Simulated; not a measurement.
# SrHfO3 (Pm-3m): following an unstable mode

Wanted: the energy along a soft mode of SrHfO3 (Pm-3m) and the structure at the end.

Calculated with an electronic-structure code; DFT PBEsol, scalar-relativistic, plane waves, PAW; PAW set soft_1.

Report form: the programs' logs are mostly left out.

### Step 1. Starting point

Symmetry: Pm-3m, No. 221, cubic system. Conventional cell: a = 4.106 Å, b = 4.106 Å, c = 4.106 Å, α = 90.00°, β = 90.00°, γ = 90.00°. Nearest to Sr lie 12 O at 2.90 Å. Hf has 6 O at 2.05 Å nearest. Nearest to O lie 2 Hf at 2.05 Å and 4 Sr at 2.90 Å. Farther neighbours and most contacts between anions are not listed.

### Step 2. The dispersion

The cell comes from relaxations at this level that are not shown. Stability and thermal properties need the whole zone. Linear response on a 4×4×4 q mesh gives force constants as far as a supercell of that size would, and the tensors from the zone-centre run are typed in so that the long-range dipole term is interpolated apart.

File input.yaml:

```yaml
crystal:
  lattice:
    - [4.1062438811, 0.0, 0.0]
    - [0.0, 4.1062438811, 0.0]
    - [0.0, 0.0, 4.1062438811]
  atoms:
    - { symbol: Sr, position: [0.5, 0.5, 0.5] }
    - { symbol: Hf, position: [0.0, 0.0, 0.0] }
    - { symbol: O, position: [0.5, 0.0, 0.0] }
    - { symbol: O, position: [0.0, 0.5, 0.0] }
    - { symbol: O, position: [0.0, 0.0, 0.5] }
kpoints:
  mp_grid: { grid: [8, 8, 8] }
hamiltonian:
  xc: pbesol
  pseudopotentials: { kind: paw, paw: { folder: soft_1 }, xc_functional: pbe }
scf:
  occupations: { method: fixed }
output:
  eigenvalues: true
phonons:
  method: dfpt
  qmesh: [4, 4, 4]
  temperatures: { t_max: 1000, t_step: 50 }
  qpath:
    path:
      - [[0.0, 0.0, 0.0], [0.0, 0.5, 0.0], [0.5, 0.5, 0.0], [0.0, 0.0, 0.0], [0.5, 0.5, 0.5], [0.0, 0.5, 0.0]]
      - [[0.5, 0.5, 0.5], [0.5, 0.5, 0.0]]
    npoints: 10
  non_analytic_term:
    high_frequency_dielectric_tensor: [[4.4716, 0.0, 0.0], [0.0, 4.4716, 0.0], [0.0, 0.0, 4.4716]]
    born_effective_charges:
      - { species: Sr, tensor: [[2.5895, 0.0, 0.0], [0.0, 2.5895, 0.0], [0.0, 0.0, 2.5895]] }
      - { species: Hf, tensor: [[5.7673, 0.0, 0.0], [0.0, 5.7673, 0.0], [0.0, 0.0, 5.7673]] }
      - { species: O, tensor: [[-4.6434, 0.0, 0.0], [0.0, -1.8567, 0.0], [0.0, 0.0, -1.8567]] }
      - { species: O, tensor: [[-1.8567, 0.0, 0.0], [0.0, -4.6434, 0.0], [0.0, 0.0, -1.8567]] }
      - { species: O, tensor: [[-1.8567, 0.0, 0.0], [0.0, -1.8567, 0.0], [0.0, 0.0, -4.6434]] }
    source: "zone-centre run at this cell"
```

Run with:

```console
$ dft run input.yaml --threads 4 --pin off --max-ram 10240MiB --backend cpu --events-out ev --progress --plain --runs-dir out
```

Run time: 17 min. Hardware: 4 threads of Arm Neoverse V1, shared host; peak memory 2.8 GiB; 67 min of CPU time.

Numbers from this step:

```
gap on the k-mesh                                       : 3.724 eV
volume per atom                                         : 13.85 Å³
sum-rule residual before enforcement                    : 2.06e-5 eV/Å²
lowest frequency on the path                            : -175.8 cm⁻¹
point group                                             : m-3m
highest frequency on the path or at a solved wavevector : 866.1 cm⁻¹
highest optical mode at the zone centre (no LO-TO term) : 587.7 cm⁻¹
lowest optical zone-centre mode                         : -58.73 cm⁻¹
lowest mode on the q mesh (acoustic modes at Γ apart)   : -175.8 cm⁻¹
```

Frequencies (cm⁻¹) solved at each irreducible wavevector; negative means imaginary. Frequencies by wavevector, by row:

```tsv
q in reciprocal lattice units	star	mode 1	mode 2	mode 3	mode 4	mode 13	mode 14	mode 15
0 0 0	1	-58.7	-58.7	-58.7	0	587.7	587.7	587.7
0 0 0.25	6	-14.2	-14.2	51.6	51.6	583.9	583.9	777.7
0 0 -0.5	3	46.2	46.2	64.8	64.8	579.7	579.7	798.3
0 0.25 0.25	12	-61	39	39	84.8	580.1	624.4	798.8
0 0.25 -0.5	12	-85.8	43.1	55.9	61.7	575.9	631.1	818.4
0 -0.5 -0.5	3	-163.6	-19.4	-19.4	64	571.8	649.8	838.5
0.25 0.25 0.25	8	-70.5	-39.1	-39.1	66.4	620.2	620.2	817.4
0.25 0.25 -0.5	12	-108.3	-67.7	-17.6	58	616.1	632.7	835.2
0.25 -0.5 -0.5	6	-169.8	-93.2	-93.2	67.4	618.6	645.2	852
-0.5 -0.5 -0.5	1	-175.8	-175.8	-175.8	68.3	640.5	640.5	866.1
```

Interpolated from a 4×4×4 q mesh, with the LO-TO term (at Γ the limit along the path; where Γ stands inside the path, tables give the limit on arrival). The phonon branches at the labelled points (cm⁻¹):

```tsv
point	branch 1	branch 2	branch 3	branch 4	branch 12	branch 13	branch 14	branch 15
Γ	-59	-59	0	0	348	588	588	752
halfway	-14	-14	52	52	361	584	584	778
X	46	46	65	65	372	580	580	798
halfway	-86	43	56	62	379	576	631	818
M	-164	-19	-19	64	387	572	650	838
halfway	-61	39	39	85	370	580	624	799
Γ	-59	-59	0	0	348	588	588	752
halfway	-70	-39	-39	66	371	620	620	817
R	-176	-176	-176	68	366	640	640	866
halfway	-108	-68	-18	58	375	616	633	835
X	46	46	65	65	372	580	580	798
jump to R	-176	-176	-176	68	366	640	640	866
halfway	-170	-93	-93	67	376	619	645	852
M	-164	-19	-19	64	387	572	650	838
```

Symmetry leaves 10 wavevectors to solve. The lowest mode among them, the acoustic zeros apart, lies at q = (-0.5, -0.5, -0.5) and is imaginary, 175.8i cm⁻¹, so the energy falls along it.

### Step 3. The mode frozen in, largest atomic shift 0 Å

The mode followed lies at q = (-0.5, -0.5, -0.5) with frequency 175.8i cm⁻¹ and is 3-fold degenerate, the softest among the wavevectors solved. At small amplitude the distorted cell has space group no. 74 by a symmetry search on the positions. The undistorted cell that holds it gives the zero of energy on the same k mesh.

System of this step: SrHfO3. The structure is cubic, space group Pm-3m (No. 221). The conventional cell has a = 4.106 Å, b = 4.106 Å, c = 4.106 Å, α = 90.00°, β = 90.00°, γ = 90.00°. Nearest to Sr lie 12 O at 2.90 Å. Nearest to Hf lie 6 O at 2.05 Å. Nearest to O lie 2 Hf at 2.05 Å and 4 Sr at 2.90 Å. Farther neighbours and most contacts between anions are not listed.

File input.yaml:

```yaml
crystal:
  lattice:
    - [4.1062438811, 4.1062438811, 0.0]
    - [4.1062438811, 0.0, 4.1062438811]
    - [4.1062438811, 0.0, -4.1062438811]
  atoms:
    - { symbol: Sr, position: [0.5, 0.25, 0.75] }
    - { symbol: Sr, position: [0.5, 0.75, 0.25] }
    - { symbol: Hf, position: [0.0, 0.0, 1.0] }
    - { symbol: Hf, position: [0.0, 0.5, 0.5] }
    - { symbol: O, position: [0.0, 0.75, 0.75] }
    - { symbol: O, position: [0.0, 0.25, 0.25] }
    - { symbol: O, position: [0.5, 0.25, 0.25] }
    - { symbol: O, position: [0.5, 0.75, 0.75] }
    - { symbol: O, position: [0.0, 0.25, 0.75] }
    - { symbol: O, position: [0.0, 0.75, 0.25] }
kpoints:
  mp_grid: { grid: [6, 6, 6] }
hamiltonian:
  xc: pbesol
  pseudopotentials: { kind: paw, paw: { folder: soft_1 }, xc_functional: pbe }
scf:
  occupations: { method: gaussian, width: 0.02 }
output:
  forces: true
  stress: true
  eigenvalues: true
```

Elapsed: 3.2 s, on 4 threads; peak memory 0.56 GiB.

Numbers from this step:

- pressure: -5.16e-4 GPa
- energy from the undistorted cell: 0 meV/atom

At this level the gap is 3.72 eV on the k-mesh of the self-consistent run, which can miss the band edges.

### Step 4. The mode frozen in, largest atomic shift 0.45 Å

The atoms are moved along the unstable eigenvector, the largest shift by 0.45 Å, with the cell fixed.

input.yaml, the sections that differ from step 3:

```yaml
crystal:
  lattice:
    - [4.1062438811, 4.1062438811, 0.0]
    - [4.1062438811, 0.0, 4.1062438811]
    - [4.1062438811, 0.0, -4.1062438811]
  atoms:
    - { symbol: Sr, position: [0.5, 0.25, 0.75] }
    - { symbol: Sr, position: [0.5, 0.75, 0.25] }
    - { symbol: Hf, position: [0.0, 0.0, 1.0] }
    - { symbol: Hf, position: [0.0, 0.5, 0.5] }
    - { symbol: O, position: [0.0, 0.7112543652, 0.7887456348] }
    - { symbol: O, position: [0.0, 0.2887456348, 0.2112543652] }
    - { symbol: O, position: [0.5, 0.2887456348, 0.2112543652] }
    - { symbol: O, position: [0.5, 0.7112543652, 0.7887456348] }
    - { symbol: O, position: [0.0774912696, 0.1725087304, 0.6725087304] }
    - { symbol: O, position: [-0.0774912696, 0.8274912696, 0.3274912696] }
# kpoints, hamiltonian, scf, output: as in step 3
```

Wall time 8.3 s (4 threads); peak memory 0.69 GiB; 32 s of CPU time.

This step gave:

| Item | Value |
| --- | --- |
| pressure | -3.393 GPa |
| gap on the k-mesh | 3.946 eV |
| energy from the undistorted cell | -35.17 meV/atom |

The energy, extrapolated to zero smearing, is -35.17 meV/atom against the undistorted cell.

The run ends at a pressure of -3.39 GPa, with forces up to 0.36 eV/Å.

### Step 5. Energy along the mode, all amplitudes (two of the runs are shown above)

An imaginary frequency means negative curvature, so the energy should fall and then rise again as anharmonic terms take over.

This step gave:

```
depth at the lowest point sampled  : 35.17 meV/atom
largest atomic shift at that point : 0.45 Å
```

Table of energy from the parent by largest atomic shift:

```tsv
largest atomic shift (Å)	energy from the parent (meV/atom)
0.000	0
0.040	-0.58
0.080	-2.29
0.140	-6.75
0.220	-15.3
0.320	-27.1
0.450	-35.2
0.600	-14.1
```

Displacement at unit largest shift by atom:

```tsv
atom	x (Å)	y (Å)	z (Å)	size
Sr1	0.000	0.000	0.000	0.000
Sr2	0.000	0.000	0.000	0.000
Hf3	0.000	0.000	0.000	0.000
Hf4	0.000	0.000	0.000	0.000
O5	0.000	0.000	-0.707	0.707
O6	0.000	0.000	0.707	0.707
O7	0.000	0.000	0.707	0.707
O8	0.000	0.000	-0.707	0.707
O9	-0.707	0.707	0.000	1.000
O10	0.707	-0.707	0.000	1.000
```

The lowest of the steps tried is at 0.45 Å, 35.2 meV/atom below the parent; the bottom of the well need not coincide with a step.

### Step 6. Relaxing from the distorted cell

Starting from the lowest point found, all atoms and the cell are let go, so that strain and other modes of the same symmetry can join in.

input.yaml, as its differences from that of step 4:

```diff
@@ -22,3 +22,3 @@
 scf:
-  occupations: { method: gaussian, width: 0.02 }
+  occupations: { method: fixed }
 output:
@@ -27 +27,10 @@
   eigenvalues: true
+  write_density: true
+  write_potential: true
+  elf: true
+  volumetric_format: npy
+relax:
+  adjacent_minimum: "off"
+  f_tol: 0.002
+  max_steps: 120
+  cell: { stress_tol: 0.03 }
```

Elapsed: 83 s, on 4 threads; peak memory 0.72 GiB.

The steps of the relaxation:

```tsv
step	energy less that of the first step (eV)	largest force component (eV/Å)	pressure (GPa)	volume (Å³)
1	0.0000	0.2518	-3.39	138.47
2	-0.0461	0.2653	2.24	133.70
3	-0.0755	0.0835	0.71	134.76
4	-0.0794	0.0219	0.06	135.28
5	-0.0797	0.0124	0.07	135.17
6	-0.0799	0.0023	-0.01	135.26
7	-0.0799	0.0001	0.00	135.25
8*	-0.0731	0.0002	-0.09	135.25
9	-0.0733	0.0001	0.00	135.17
10*	-0.0731	0.0001	0.00	135.17
```

Relaxation steps marked * repeat the geometry before them on a plane-wave basis chosen anew for their cell, so energy and pressure can jump there. Relaxation step 5 was tried and not accepted.

The run keeps the 8 symmetry operations that it works with, so distortions that break them were not tested.

```tsv
conventional cell, symmetrised	before	after	change
a (Å)	5.807	5.769	-0.7 %
b (Å)	8.212	8.100	-1.4 %
c (Å)	5.807	5.786	-0.4 %
volume (Å³/atom)	13.85	13.52	-2.4 %
```

The atoms that moved most (Å, as changes of fractional coordinates times the final cell):

```tsv
atom	dx	dy	dz	length
Sr2	-0.042	0.042	0.000	0.060
Sr1	0.042	-0.042	0.000	0.060
O8	0.000	0.000	-0.045	0.045
O5	0.000	0.000	-0.045	0.045
O6	0.000	0.000	0.045	0.045
O7	0.000	0.000	0.045	0.045
O10	0.014	-0.014	0.000	0.019
O9	-0.014	0.014	0.000	0.019
```

Numbers from this step:

* pressure: 1.37e-4 GPa
* gap on the k-mesh: 4.002 eV
* volume per atom: 13.52 Å³

Electrostatic potential energy in the bc plane of the conventional cell at fractional x = 0.500, with atoms of Sr and Hf and O within 0.2 Å of it. With pseudopotentials it is smooth inside the atoms' cores, unlike the true potential.

Ten even steps from '_' (-99 eV) to '@' (15 eV), each cell a mean:
```
@@@@@@##::____::%%@@@@@@@@@@@@**..__..**@@@@@@
@@@@@@%%**----**%%@@@@@@@@@@@@%%**==**%%@@@@@@
@@@@@@@@%%%%%%%%@@@@@@@@@@@@@@@@@@%%@@@@@@@@@@
@@@@@@@@@@@@@@@@@@@@@@@@@@@@@@@@@@@@@@@@@@@@@@
@@@@@@@@@@@@@@@@@@@@@@@@@@@@@@@@@@%%@@@@@@@@@@
##%%@@@@@@@@@@@@@@@@%%####%%@@@@##**##@@@@%%##
##**%%@@@@@@@@@@@@%%**##**##%%%%**++**%%%%##**
%%####@@@@####@@@@####%%##**%%%%##**##%%%%**##
##**##@@##****##@@##**####**%%@@@@@@@@@@%%**##
**##%%@@##++++##@@%%##**####@@@@@@@@@@@@@@####
%%%%@@@@@@####@@@@@@%%%%%%@@@@@@@@@@@@@@@@@@%%
@@@@@@@@@@@@@@@@@@@@@@@@@@@@@@@@@@@@@@@@@@@@@@
@@@@@@@@@@@@@@@@@@@@@@@@@@@@@@@@@@@@@@@@@@@@@@
@@@@@@@@%%####%%@@@@@@@@@@@@@@%%##**##%%@@@@@@
@@@@@@%%++::::**%%@@@@@@@@@@@@**::__::##@@@@@@
@@@@@@##::____::##@@@@@@@@@@%%++______++%%@@@@
```
Columns run along b (8.1 Å; values clipped at the 3rd and 97th percentile), rows up along c (5.8 Å), edges of the conventional cell, whose origin can differ from the input's. Atoms in or near the plane, at fractional coordinates: Sr at (0.75, 0.01), Sr at (0.25, 0.99), Hf at (0.50, 0.50), Hf at (0.00, 0.50), O at (0.25, 0.42), O at (0.75, 0.58).

ELF in the bc plane of the conventional cell at fractional x = 0.500, with atoms of Sr and Hf and O within 0.2 Å of it. It is the smooth field of the valence electrons, not physical close to the nuclei.

Ten even steps from '_' (0.02) to '@' (0.85), each cell a mean:
```
____::%%%%====%%%%::________**@@%%++%%@@**____
____..++@@@@@@@@++..________--##@@@@@@##--____
______..++%%%%++..____________::======::______
__________::::________________..::--::..______
..____________________..____::**%%@@%%**::____
++--..__..::::..__..--++==::::%%@@%%@@%%::::==
@@%%--..==####==..--%%@@@@**--%%%%++%%##--**@@
@@@@++--%%@@@@##--++@@@@@@%%--**@@%%@@**--%%@@
@@@@====%%####%%==++@@@@@@##::==%%@@%%==::##@@
%%**::++@@****@@++::**%%##==....==++==....==##
::....++@@@@@@@@++....::::..______..______..::
______::++****++::____________________________
________........______________..==++==..______
______::**####**::__________..++@@@@@@++..____
____::##@@%%%%@@##..________==@@%%##%%@@==____
____--@@%%----@@@@--________**@@++..++@@**____
```
Columns run along b (8.1 Å), rows up along c (5.8 Å), edges of the conventional cell, whose origin can differ from the input's. Atoms in or near the plane, at fractional coordinates: Sr at (0.75, 0.01), Sr at (0.25, 0.99), Hf at (0.50, 0.50), Hf at (0.00, 0.50), O at (0.25, 0.42), O at (0.75, 0.58).

Valence density in the bc plane of the conventional cell at fractional x = 0.500, with atoms of Sr and Hf and O within 0.2 Å of it. It is the smooth field of the valence electrons, not physical close to the nuclei.

Values in e/Å³, 9 rows by 16 columns, each cell a mean:
```
 0  0  1  2  2  1  0  0  0  0  1  2  2  1  0  0
 0  0  0  1  1  0  0  0  0  0  0  0  0  0  0  0
 0  0  0  0  0  0  0  0  0  0  0  1  1  0  0  0
10  1  0  0  0  0  1  6 10  2  1  5  6  2  1  6
36  5  1  3  4  1  2 24 36  5  1  2  2  1  2 24
 4  1  1  4  5  1  1  3  4  1  0  0  0  0  0  3
 0  0  0  1  1  0  0  0  0  0  0  0  0  0  0  0
 0  0  0  1  1  0  0  0  0  0  0  1  1  1  0  0
 0  0  1  2  2  2  0  0  0  0  1  2  2  2  0  0
```
Columns run along b (8.1 Å), rows up along c (5.8 Å), edges of the conventional cell, whose origin can differ from the input's. Atoms in or near the plane, at fractional coordinates: Sr at (0.75, 0.01), Sr at (0.25, 0.99), Hf at (0.50, 0.50), Hf at (0.00, 0.50), O at (0.25, 0.42), O at (0.75, 0.58).

The distorted start has space group Imma; the relaxation ends in Imma.

### Step 7. The new phase in its own primitive cell

The relaxed structure is symmetrised, reduced to its primitive cell and relaxed tightly, as its phonons need.

File input.yaml:

```yaml
crystal:
  lattice:
    - [-2.8842507128, 4.0498658014, 2.8930428096]
    - [2.8842507128, -4.0498658014, 2.8930428096]
    - [2.8842507128, 4.0498658014, -2.8930428096]
  atoms:
    - { symbol: Sr, position: [0.760348221, 0.510348221, 0.25] }
    - { symbol: Sr, position: [0.239651779, 0.489651779, 0.75] }
    - { symbol: Hf, position: [0.0, 0.0, 0.0] }
    - { symbol: Hf, position: [0.5, 0.0, 0.5] }
    - { symbol: O, position: [0.7942994055, 0.0, 0.2942994055] }
    - { symbol: O, position: [0.2057005945, 0.0, 0.7057005945] }
    - { symbol: O, position: [0.2057005945, 0.5, 0.2057005945] }
    - { symbol: O, position: [0.7942994055, 0.5, 0.7942994055] }
    - { symbol: O, position: [0.669140003, 0.919140003, 0.75] }
    - { symbol: O, position: [0.330859997, 0.080859997, 0.25] }
kpoints:
  mp_grid: { grid: [6, 6, 6] }
hamiltonian:
  xc: pbesol
  pseudopotentials: { kind: paw, paw: { folder: soft_1 }, xc_functional: pbe }
scf:
  occupations: { method: fixed }
output:
  forces: true
  stress: true
  eigenvalues: true
relax:
  adjacent_minimum: "off"
  f_tol: 0.001
  max_steps: 60
  cell: { stress_tol: 0.01 }
```

Elapsed: 18 s, on 4 threads; peak memory 0.7 GiB; 70 s of CPU time.

Little changed from the start: no atom moved by 0.005 Å and no cell edge by 0.1 %.

This step gave:

| Property | Result |
| --- | --- |
| pressure | 1.35e-4 GPa |
| direct gap on mesh | 4.002 eV |

The largest force component left is 0.10 meV/Å and the pressure is 0.000 GPa, within the tolerances set. The cell now holds 13.52 Å³/atom.

### Step 8. What came out

| Quantity | Value |
| --- | --- |
| unstable mode of the parent | q = (-0.5, -0.5, -0.5), 176i cm⁻¹ |
| depth at the lowest point sampled | 35.2 meV/atom |
| largest atomic shift at that point | 0.45 Å |
| space group reached (within 0.01 Å) | Imma |
| energy gained over the parent (first relaxation, on the mesh of the frozen mode) | 42.5 meV/atom |
| volume per atom, phase reached | 13.5 Å³ |
| gap on the k-mesh, phase reached | 4.00 eV |

What this shows: Along this mode the structure falls into Imma, 42.5 meV/atom below the parent. At the parent's cell the well is 35.17 meV/atom deep on the steps tried, with its lowest point at a shift of 0.45 Å. Relaxing atoms and cell changes the gain by +7.31 meV/atom against the lowest step (energies at zero smearing). The modes of the phase reached were not computed on this path. Of the 4 patterns followed to their end from this parent, this one reaches the lowest energy. Each path keeps the symmetry of its pattern, so a lower phase may lie along a pattern not tried. Spin-orbit coupling is left out, which can matter for the heavy elements here. The PAW files were made for PBE and serve the other functionals too.

[Logs are printed without paths, hosts, clocks, repeated set-up lines and the standing remarks that a program may print on its own settings, such as how far it seeks lower states.]

[Hosts, paths, dates, database ids (printed as entryN), source tags and the programs' standing remarks are cut or masked in the printed files.]
